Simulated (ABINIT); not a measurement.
Related calculations, starting from WO3 (Pm-3m).

It takes space group Pm-3m (No. 221, cubic). Conventional cell: a = 3.806 Å, b = 3.806 Å, c = 3.806 Å, α = 90.00°, β = 90.00°, γ = 90.00°. Nearest to W lie 6 O at 1.90 Å. Nearest to O lie 2 W at 1.90 Å. Farther neighbours and most contacts between anions are not listed.

```xyz
4
Lattice="3.8062 0.0000 0.0000 0.0000 3.8062 0.0000 0.0000 0.0000 3.8062" Properties=species:S:1:pos:R:3 pbc="T T T"
W     0.0000    0.0000    0.0000
O     0.0000    0.0000    1.9031
O     0.0000    1.9031    0.0000
O     1.9031    0.0000    0.0000
```

The cell and positions are those that the Materials Project relaxed with its own functionals (PBE, PBE+U or r2SCAN), kept fixed. Spin-orbit coupling is left out unless a run names it.

One G0W0 run on PBEsol (4×4×4 mesh, 205 bands, screening to 179.6 eV, Godby-Needs plasmon pole) corrected all points of the mesh. The rows give the highest filled level at some of them and its correction, each set counted from its own valence top. Program: ABINIT 10.8.3.

| k point | PBEsol level (eV) | correction (eV) |
| --- | --- | --- |
| (0.500, 0.000, 0.000) | -1.075 | -0.093 |
| (0.250, 0.250, 0.250) | -0.6221 | -0.052 |
| (0.500, 0.250, 0.250) | -0.4657 | -0.047 |
| (0.500, 0.500, 0.500) | 0 | 0.000 |

Question: Fit the values against the PBEsol level by a straight line and predict the withheld point, (0.250, 0.250, 0.000) (PBEsol level = -0.7479). How good is the prediction?

Least squares: the means are x = -0.5406 and y = -0.048 eV; Σ(x − x̄)(y − ȳ) = 0.05046 and Σ(x − x̄)² = 0.5899, so the slope is 0.08555.

correction: -0.002 +0.0856 x eV, with an r.m.s. residual of 0.003 eV. It predicts -0.066 eV; the run gave -0.069 eV, a miss of −0.003 eV, 3 % of the range of the series. The prediction is good.

A rigid shift has slope zero. Here the highest filled band is stretched by 8.6 %, and over these points the correction spans 0.09 eV.

Limits: not at the basis limit; no spin-orbit coupling; coarse k mesh.

Wall times in the study that this comes from, which may hold more runs than are used here (ABINIT, PBEsol, WO3, 4 atoms, cutoff 36 Ha), all on 4 MPI ranks of Arm Neoverse V1, shared host:

| run | k-mesh | bands | screening cutoff | frequencies | wall time |
| --- | --- | --- | --- | --- | --- |
| SCF | 6×6×6 | – | – | – | 21 s |
| states at fixed density | 4×4×4 | 213 | – | – | 2.2 min |
| screening | 4×4×4 | 205 | 6.6 Ha | plasmon pole | 2.2 min |
| G0W0 self-energy | 4×4×4 | 205 | 6.6 Ha | plasmon pole | 15 min |

Each time is that of one step. Some steps read the files of earlier runs, which need not all be listed here.

[Paths, hosts, dates, memory and timing lines, banners, echoed tables and standing remarks are left out of the program output.]

[Logs are printed without paths, hosts, clocks, repeated set-up lines and the standing remarks that a program may print on its own settings, such as how far it seeks lower states.]

[Runs of the session that timed out or met a known fault of the program may be left out.]

[Hosts, paths, dates, database ids (printed as entryN), source tags and the programs' standing remarks are cut or masked in the printed files.]

[G0W0 gaps are taken among the corrected bands and points alone; a level outside them can change the order at an edge.]

[Where the unnamed code stands beside ABINIT at settings called matched, ABINIT's density can come from a denser mesh and the files from another edition; pairs whose starting gaps differed by over 0.03 eV were left out, so agreement reads better than it is.]
